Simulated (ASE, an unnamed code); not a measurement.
## Convergence of a linear-scaling basis for YB4Mo with scattered vacancies (1533 atoms)

Aim: test how closely localised support functions follow the reference on YB4Mo with scattered vacancies (1533 atoms), and at what cost. A setting counts as converged where the r.m.s. difference of forces stays under 1 % of the r.m.s. force.

Main program and level: unnamed code; Kohn-Sham DFT, PBE, PAW (set soft_2), plane waves.

### Step 1. Set-up

The cell holds 1533 atoms: 256 Y, 1021 B and 256 Mo. Its edges and angles: a = 24.064 Å, b = 23.300 Å, c = 28.784 Å, α = 90.0°, β = 90.0°, γ = 90.0°. It derives from YB4Mo (Pbam, COD entry), repeated 4×2×8. Pbam (COD entry) YB4Mo (cell 6.016, 11.65, 3.598, 90, 90, 90), 4 x 2 x 8 conventional cells, 3 B removed at random; not relaxed, displaced by a Gaussian of 0.02 Å.

What the set-up can't give: The main run has no spin polarisation, so any moments at edges, vacancies or dangling bonds can't form in it. The electron count is odd and the run has no spin polarisation, so levels at the top are partly filled by construction. The Brillouin zone is sampled at Γ only, in a cell whose shortest periodic width is 23 Å.

### Step 2. Plane-wave single point

This run is the reference for what follows, at a cutoff of 420 eV.

File input.yaml:

```yaml
crystal:
  lattice:
    - [24.064, 0.0, 0.0]
    - [0.0, 23.3, 0.0]
    - [0.0, 0.0, 28.784]
  atoms:
    - { symbol: "Y", position: [0.03347, 0.07588, 0.99893] }
    - { symbol: "Y", position: [0.21655, 0.42643, 0.00125] }
    - { symbol: "Y", position: [0.09329, 0.32462, 0.99915] }
    - { symbol: "Y", position: [0.15747, 0.17378, 0.00022] }
    - { symbol: B, position: [0.08432, 0.2331, 0.06277] }
    - { symbol: B, position: [0.16586, 0.26858, 0.0625] }
    - { symbol: B, position: [0.03977, 0.4828, 0.06214] }
    - { symbol: B, position: [0.20893, 0.01736, 0.06268] }
    - { symbol: B, position: [0.07149, 0.15819, 0.06251] }
    - { symbol: B, position: [0.17967, 0.34187, 0.06227] }
    - { symbol: B, position: [0.05498, 0.4089, 0.06241] }
    - { symbol: B, position: [0.19517, 0.09275, 0.06152] }
    - { symbol: B, position: [0.12229, 0.09043, 0.06256] }
    - { symbol: B, position: [0.12946, 0.40959, 0.06252] }
    - { symbol: B, position: [0.00474, 0.33953, 0.06223] }
    - { symbol: B, position: [0.24575, 0.16046, 0.06314] }
    - { symbol: B, position: [0.09617, 0.02496, 0.06392] }
    - { symbol: B, position: [0.15581, 0.4734, 0.06284] }
    - { symbol: B, position: [0.02891, 0.27698, 0.06118] }
    - { symbol: B, position: [0.22186, 0.22379, 0.06293] }
    - { symbol: Mo, position: [0.03446, 0.20756, 0.99947] }
    - { symbol: Mo, position: [0.21787, 0.2915, 0.00031] }
    - { symbol: Mo, position: [0.09078, 0.45769, 0.99944] }
    - { symbol: Mo, position: [0.15779, 0.04249, 0.00079] }
    - { symbol: "Y", position: [0.03241, 0.07546, 0.12595] }
    - { symbol: "Y", position: [0.21742, 0.42549, 0.12502] }
    - { symbol: "Y", position: [0.09249, 0.32513, 0.12479] }
    - { symbol: "Y", position: [0.15744, 0.17597, 0.12483] }
    - { symbol: B, position: [0.08457, 0.23214, 0.18798] }
    - { symbol: B, position: [0.16549, 0.26838, 0.18714] }
    - { symbol: B, position: [0.03918, 0.48267, 0.18806] }
    - { symbol: B, position: [0.20949, 0.01716, 0.18718] }
    [... 1495 atom lines left out ...]
    - { symbol: B, position: [0.77865, 0.77522, 0.9377] }
    - { symbol: B, position: [0.97147, 0.72579, 0.93782] }
    - { symbol: Mo, position: [0.78133, 0.70721, 0.87454] }
    - { symbol: Mo, position: [0.96714, 0.79109, 0.87571] }
    - { symbol: Mo, position: [0.84252, 0.95668, 0.87465] }
    - { symbol: Mo, position: [0.90777, 0.54169, 0.87464] }
kpoints:
  mp_grid: { grid: [1, 1, 1] }
hamiltonian:
  xc: pbe
scf:
  occupations: { method: gaussian, width: 0.05 }
output:
  forces: true
  stress: true
  populations: true
  dos:
    method: { smearing: { sigma: 0.15 } }
    de: 0.1
    projected: { site_lists: { B: [B], Mo: [Mo], "Y": ["Y"] } }
  eigenvalues: true
  write_density: true
  write_potential: true
  volumetric_format: npy
```

The run is started by

```
dft run input.yaml --threads 32 --pin off --max-ram 92160MiB --backend cuda --events-out ev --progress --plain --runs-dir out --max-vram 78GiB
```

Numbers of over 12 decimals in the logs are rounded to 6 here.

Output:

```text
projector tables: rebuilt, as memory chose (as under --projector-tables rebuilt)
Engine: dft, aarch64-unknown-linux-gnu
Pseudopotentials: kind: paw
Pseudopotential: Y, paw, valence charge 11, recommended cutoff 420 eV (normal), Y.paw
Pseudopotential: B, paw, valence charge 3, recommended cutoff 420 eV (normal), B.paw
Pseudopotential: Mo, paw, valence charge 14, recommended cutoff 420 eV (normal), Mo.paw
[... 5 lines on functional and potentials left out ...]
WARN: Davidson subspace factor capped 4 → 1 for the GPU's memory: at factor 4, with no wavefunction block in host memory, the run is sure to hold 152.83 GiB on a GPU, at whatever concurrent solve slot count, and, with a margin of one panel a slot, [...]
device memory: the entry about to start is reckoned to put 39.0 GiB on a device that reports 106.2 GiB free (of which the cap on the GPU budget leaves the run 78.0 GiB)
GPU FFT provider: cuFFT
GPU libraries: cuBLAS 13.8.1, cuFFT 12.4.0, cuSOLVER 12.3.2
GPU matrix products: emulated (plane waves: as basis.precision tells), large ones in fixed point in workspaces of 1.00 GiB
Crystal: 1533 atoms, lattice volume = 16138.936 Å³
Basis set: ecut = 420 eV, 315397 PW (Γ), exchange–correlation on 324×320×400 points (8 copies of the dense FFT grid, shifted against one another)
Bands: 6265, of which v1, the nominal top of the filled ones, is band 4732 counted from 1 (4731 counted from 0)
Symmetry: 1 space group operations
Space group: P1 (ITA 1), of the structure as read, at distance tolerance 2.5e-4 Å
k-points: 1
[... 7 lines on functional and potentials left out ...]
Initial density: superposition of atomic densities (neutral atoms: chi_scale 0, normalization atom), corrected by the library's trained network
Initial wavefunctions: pseudopotential atomic-orbital guess
GPU buffer pool allocated for 5184000 grid points (all kernels)
GPU transforms: local potential and band sums: pruned to the plane-wave sphere, on 162×160×200
GPU projectors: on the FFT box's points about the atoms, with room for 8175020 of them (16 bands a pass); a geometry past the room, sums that fail their trial, or a want of GPU memory keeps the tables, and a block in half precision can take them where they are the faster
Functional: x = pbe(κ = 0.804, μ = 0.219515), c = pbe(β = 0.066725)
SCF iter   1: F=—  HF=-2413964.762050 eV  |F-HF|=—  |Δ(HF+E_count)|=         —  Δρ=7.78e-3  dr2=1.18e1  ethr=1.77e-3  ⟨swp⟩=20.0  Hψ=44607  notcnv=0
preconditioner: auto → Resta (q_TF=auto, 2.496 Å⁻¹)  ε∞=5.2  [insulator: Δε(μ)=0.062 eV  Ē_g=11.836 eV  σ=0.050 eV  W_gap=0.61  n_scr=4274 (ndim 8)  ℏωp=24.3 eV  f_vac=0.000  D(μ)=88.92/eV (n_scr^D=276)  ε∞_Penn≈5.2]
SCF iter   2: F=—  HF=-2413966.570066 eV  |F-HF|=—  |Δ(HF+E_count)|=    1.81e0  Δρ=3.61e-3  dr2=2.86e0  ethr=1.25e-4  ⟨swp⟩=5.0  Hψ=22624  notcnv=0  defer=482
iter 3 solved again at ethr=1.47e-6 eV; its pass at ethr=3.02e-5 eV (dr2=1.39e-1 eV) is discarded
SCF iter   3: F=—  HF=-2413966.105250 eV  |F-HF|=—  |Δ(HF+E_count)|=   4.65e-1  Δρ=9.34e-4  dr2=1.42e-1  ethr=1.47e-6  ⟨swp⟩=16.0  Hψ=43500  notcnv=0  defer=13
SCF iter   4: F=—  HF=-2413966.080169 eV  |F-HF|=—  |Δ(HF+E_count)|=   2.51e-2  Δρ=3.17e-4  dr2=1.84e-2  ethr=1.47e-6  ⟨swp⟩=4.0  Hψ=18683  notcnv=0  defer=4
SCF iter   5: F=—  HF=-2413966.087644 eV  |F-HF|=—  |Δ(HF+E_count)|=   7.47e-3  Δρ=6.64e-5  dr2=2.60e-3  ethr=1.95e-7  ⟨swp⟩=4.0  Hψ=20984  notcnv=0  defer=2
SCF iter   6: F=—  HF=-2413966.087584 eV  |F-HF|=—  |Δ(HF+E_count)|=   6.00e-5  Δρ=2.36e-5  dr2=2.53e-4  ethr=2.75e-8  ⟨swp⟩=3.0  Hψ=18824  notcnv=0
SCF iter   7: F=—  HF=-2413966.087594 eV  |F-HF|=—  |Δ(HF+E_count)|=   9.60e-6  Δρ=7.54e-6  dr2=2.70e-5  ethr=2.67e-9  ⟨swp⟩=4.0  Hψ=19422  notcnv=0
SCF iter   8: F=—  HF=-2413966.087558 eV  |F-HF|=—  |Δ(HF+E_count)|=   3.57e-5  Δρ=3.05e-6  dr2=2.11e-6  ethr=2.85e-10  ⟨swp⟩=4.0  Hψ=20451  notcnv=0  defer=2
SCF iter   9: F=—  HF=-2413966.087558 eV  |F-HF|=—  |Δ(HF+E_count)|=   1.08e-7  Δρ=1.06e-6  dr2=7.19e-7  ethr=6.43e-11 (applied; sched 2.23e-11)  ⟨swp⟩=3.0  Hψ=18703  notcnv=0
iter 10 closing phase opened: the close's accurate solve read dr2=1.14e-7 eV against 1.00e-7 eV; the close is withheld, and while its budget lasts the loop goes on, solving accurately
SCF iter  10: F=-2413966.087563 eV  HF=-2413966.087563 eV  |F-HF|=8.52e-8  |Δ(HF+E_count)|=   1.72e-8  Δρ=3.62e-7  dr2=9.15e-8  ethr=6.43e-11 (applied; sched 7.60e-12)  ⟨swp⟩=2.0  Hψ=82440  notcnv=0  reapply=1
Mixer restart at iter 10: flushing history
SCF iter  11: F=—  HF=-2413966.087563 eV  |F-HF|=—  |Δ(HF+E_count)|=   1.68e-8  Δρ=4.41e-7  dr2=1.14e-7  ethr=6.43e-11 (applied; sched 1.00e-12)  ⟨swp⟩=1.0  Hψ=13869  notcnv=0
SCF iter  12: F=-2413966.087563 eV  HF=-2413966.087563 eV  |F-HF|=4.75e-8  |Δ(HF+E_count)|=   1.07e-8  Δρ=1.33e-7  dr2=4.50e-8  ethr=6.43e-11 (applied; sched 1.00e-12)  ⟨swp⟩=9.0  Hψ=47327  notcnv=0
SCF 1 converged in 12 iterations: F = -2413966.087563 eV  dr2 = 4.50e-8
  Residual-converged pass: the last iteration was solved by the pass's rule, and is the pass (adopted: true)  max |occ|·‖R‖ = 9.4e-9 eV (tolerance 1.0e-8 eV)  dr2=4.50e-8  dr2_onsite=2.68e-10
  greatest PAW one-centre occupation: 0.998 electrons in one spin orbital (limit 2), on the Mo atom at site 429 (counted from 0), in its partial waves of l = 0
SCF converged after 12 iterations
Free energy (F): -2413966.087563 eV
Harris-Foulkes:  -2413966.087563 eV  (|F-HF|=4.75e-8)
Internal energy: -2413965.868019 eV  (E = F + TS)
E sigma→0 (E₀):  -2413965.977791 eV
Entropy (-TS):   -0.219544 eV (-0.143 meV/atom)
Fermi energy:    14.760535 eV
--- Per-component energies (eV) ---
  E_band       = -26772.784958
  E_kinetic    = 243477.909250
  E_local      = -441642.056804  (includes V_loc(G=0)·N_el)
  E_nonlocal   = 60859.850851
  E_hartree    = 157103.772071
  E_xc         = -125501.266242
  E_vxc        = -150362.651934  (∫ρ·V_xc dr)
  E_paw        = -1623159.756626  (= ΣΔE_a)
  E_vpaw       = -53313.385735  (= ΣTr[D̂ρ^β])
  E_aug_tail   = 0.009448  (compensation charges beyond the density's cutoff)
  E_ewald      = -685104.329965
  E_smearing   = -0.219544  (= −TS)
  E_closure    = 0.000000  (closes the sum)
  Σ components = -2413966.087563   (vs F -2413966.087563, Δ=0.00e0)
--- Forces (eV/Å), atoms counted from 1 ---
[... 1533 lines of forces left out ...]
  max |Σ_I F_I| component: 2.80e-5 eV/Å
--- Stress (GPa, compression-positive) ---
        9.052654       0.124640       0.028282
        0.124640       8.257152      -0.031765
        0.028282      -0.031765       7.686378
  P = ⅓ Tr σ = 8.3321 GPa (83.321 kbar)
--- Band table (eV) ---
[... left out ...]
--- Löwdin populations: 1533 sites ---
  site symbol       q [e]
[... 1533 lines, one an atom, left out ...]
  spilling = 0.001969 (of n_electrons = 9463.000000)
```

Elapsed: 12 min, on 1 × NVIDIA GB200 with 32 threads of Arm Neoverse V2, shared host; peak memory 27 GiB.

That memory is the host's; the program planned up to 39 GiB on the GPU. Forces of this run were stored rounded, and per-atom blocks of the log weren't kept.

Notices of the run: level index not probed; subspace factor gpu capped.

Read from the output:

```
free energy                             : -2413966.0876 eV
free energy per atom                    : -1574.6680 eV/atom
SCF cycles                              : 12
pressure                                : 8.332 GPa
r.m.s. force component                  : 1.325 eV/Å
longest force                           : 5.058 eV/Å
Fermi energy                            : 14.76 eV
levels partly filled by over 2 per cent : 15
spilling of the projection              : 0.001969
```

The r.m.s. force component of 1.3 eV/Å sets the scale for the differences below.

### Step 3. Support functions medium

With localised support functions most steps grow linearly with size, though the diagonalisation grows faster unless the density matrix is cut; this run measures error and cost at this size. The level medium gives here a grid of 108×96×120 points and a radius of 3.45 Å.

This step: Kohn-Sham DFT, PBE, PAW (set soft_2), localised support functions (medium) (unnamed code).

input.yaml, the sections that differ from step 2:

```yaml
scf:
  occupations: { method: gaussian, width: 0.05 }
  eigensolver: { kind: { support_functions: { accuracy: medium } } }
  max_iter: 150
output:
  forces: true
# crystal, kpoints, hamiltonian: as in step 2
```

Output:

```text
Warning: scf.eigensolver.kind.support_functions: disabling space-group detection — the functions' gradient is summed over unrotated k-points, so no spatial operation reduces the k-mesh or symmetrises the density; time reversal is kept, so that k and −k are solved as one point where they differ and the mesh holds both, and exact exchange and, on two spinor components, a DFT+U term hold to it where the run has them: [...]
settings of this run that can trade accuracy for cost: scf.eigensolver.kind.support_functions [...]
[...]
GPU FFT provider: cuFFT
GPU libraries: cuBLAS 13.8.1, cuFFT 12.4.0, cuSOLVER 12.3.2
[...]
Crystal: 1533 atoms, lattice volume = 16138.936 Å³
Basis set: ecut = 420 eV, 315397 PW (Γ), exchange–correlation on 324×320×400 points (8 copies of the dense FFT grid, shifted against one another)
Bands: 5678, of which v1, the nominal top of the filled ones, is band 4732 counted from 1 (4731 counted from 0)
Symmetry: 1 space group operations
k-points: 1
[...]
GPU buffer pool allocated for 5184000 grid points (all kernels)
Eigensolver: Support functions (medium, 108×96×120 points, laid for a spacing of at most 0.246777 Å, radius 3.453828 Å, 3 species' potentials softened for the grid, 2 wholly corrected for its errors in the mean over positions, 3 with the egg-box correction, energy correction by stochastic trace)
[...]
SCF iter   1: F=—  HF=-2415287.948971 eV  |F-HF|=—  |Δ(HF+E_count)|=         —  Δρ=1.53e-1  dr2=8.24e3  ethr=1.00e-1
[...]
SCF iter  13: F=—  HF=-2413967.729069 eV  |F-HF|=—  |Δ(HF+E_count)|=   3.91e-2  Δρ=5.34e-6  dr2=9.34e-6  ethr=1.63e-10  κ⁻¹=1.6e-4(r=7)
SCF iter  14: F=-2413967.729068 eV  HF=-2413967.729069 eV  |F-HF|=1.13e-6  |Δ(HF+E_count)|=   4.00e-8  Δρ=1.82e-6  dr2=1.34e-6  ethr=9.87e-11
SCF 1 converged in 14 iterations: F = -2413968.372721 eV  dr2 = 1.34e-6
[...]
SCF converged after 14 iterations
Stability not checked: this state was not tested for a lower state beside it, because the mixer in use, unlike msr1, does not test its closes by its own steps (another_mixer; see scf.mixing.algorithm and scf.lower_state_search)
Free energy (F): -2413968.372721 eV
[...]
Internal energy: -2413968.154450 eV  (E = F + TS)
E sigma→0 (E₀):  -2413968.263586 eV
Entropy (-TS):   -0.218271 eV (-0.142 meV/atom)
Fermi energy:    14.761320 eV
[...]
Σ components = -2413968.372721   (vs F -2413968.372721, Δ=0.00e0)
--- Forces (eV/Å), atoms counted from 1 ---
[... 1533 lines of forces left out ...]
  max |Σ_I F_I| component: 2.62e-2 eV/Å
--- Band table (eV) ---
[... left out ...]
  guard bands above this table: 821 of the run's 5678 bands (output.publish_guard_bands: true publishes all)
```

Elapsed: 54 s, on 1 × NVIDIA GB200 with 32 threads; peak memory 4.3 GiB.

That memory is the host's; the program planned up to 30.6 GiB on the GPU.

The program notes that the band table was not solved further than the SCF left it and it switched symmetry off.

Keys that differ from the reference: support_functions.accuracy = "medium" and scf.max_iter = 150.

Forces differ from the reference by 1.0 meV/Å r.m.s., 0.078 % of their size, well within a tolerance of 1 %; the energy by -1.5 meV/atom. The two runs also began from different starting densities, which bears on cycles and time.

### Step 4. Support functions low

The level low is asked for. Here it resolves to the same grid and radius as in the run with support functions medium, so the basis is not new.

This step: Kohn-Sham DFT, PBE, PAW (set soft_2), localised support functions (low) (unnamed code).

input.yaml, the sections that differ from step 3:

```yaml
scf:
  occupations: { method: gaussian, width: 0.05 }
  eigensolver: { kind: { support_functions: { accuracy: low } } }
  max_iter: 150
# crystal, kpoints, hamiltonian, output: as in step 3
```

Output:

```text
[...]
GPU FFT provider: cuFFT
GPU libraries: cuBLAS 13.8.1, cuFFT 12.4.0, cuSOLVER 12.3.2
[...]
Crystal: 1533 atoms, lattice volume = 16138.936 Å³
Basis set: ecut = 420 eV, 315397 PW (Γ), exchange–correlation on 324×320×400 points (8 copies of the dense FFT grid, shifted against one another)
Bands: 5678, of which v1, the nominal top of the filled ones, is band 4732 counted from 1 (4731 counted from 0)
Symmetry: 1 space group operations
k-points: 1
[...]
GPU buffer pool allocated for 5184000 grid points (all kernels)
Eigensolver: Support functions (low, 108×96×120 points, laid for a spacing of at most 0.246777 Å, radius 3.453828 Å, 3 species' potentials softened for the grid, 2 wholly corrected for its errors in the mean over positions, 3 with the egg-box correction, energy correction by stochastic trace)
[...]
SCF iter   1: F=—  HF=-2415287.948971 eV  |F-HF|=—  |Δ(HF+E_count)|=         —  Δρ=1.53e-1  dr2=8.24e3  ethr=1.00e-1
[...]
SCF iter  11: F=—  HF=-2413967.643289 eV  |F-HF|=—  |Δ(HF+E_count)|=   5.73e-2  Δρ=2.08e-5  dr2=1.87e-4  ethr=3.49e-9  κ⁻¹=4.5e-4(r=7)
SCF iter  12: F=-2413967.689998 eV  HF=-2413967.690008 eV  |F-HF|=9.97e-6  |Δ(HF+E_count)|=   4.67e-2  Δρ=7.57e-6  dr2=1.51e-5  ethr=1.97e-9
SCF 1 converged in 12 iterations: F = -2413968.372362 eV  dr2 = 1.51e-5
[...]
SCF converged after 12 iterations
[...]
Free energy (F): -2413968.372362 eV
[...]
Internal energy: -2413968.154087 eV  (E = F + TS)
E sigma→0 (E₀):  -2413968.263224 eV
Entropy (-TS):   -0.218276 eV (-0.142 meV/atom)
Fermi energy:    14.761344 eV
[...]
Σ components = -2413968.372362   (vs F -2413968.372362, Δ=0.00e0)
--- Forces (eV/Å), atoms counted from 1 ---
[... 1533 lines of forces left out ...]
  max |Σ_I F_I| component: 2.28e-2 eV/Å
--- Band table (eV) ---
[... left out ...]
[...]
```

It took 48 s on 1 × NVIDIA GB200 with 32 threads; peak memory 4.2 GiB; 86 s of CPU time.

That memory is the host's; the program planned up to 30.6 GiB on the GPU.

Keys that differ from the reference: support_functions.accuracy = "low" and scf.max_iter = 150.

Forces differ from the reference by 1.0 meV/Å r.m.s., 0.079 % of their size, well within a tolerance of 1 %; the energy by -1.5 meV/atom. The two runs also began from different starting densities, which bears on cycles and time.

[end of part 1 of 3]

[Logs are printed without paths, hosts, clocks, repeated set-up lines and the standing remarks that a program may print on its own settings, such as how far it seeks lower states.]

[Hosts, paths, dates, database ids (printed as entryN), source tags and the programs' standing remarks are cut or masked in the printed files.]
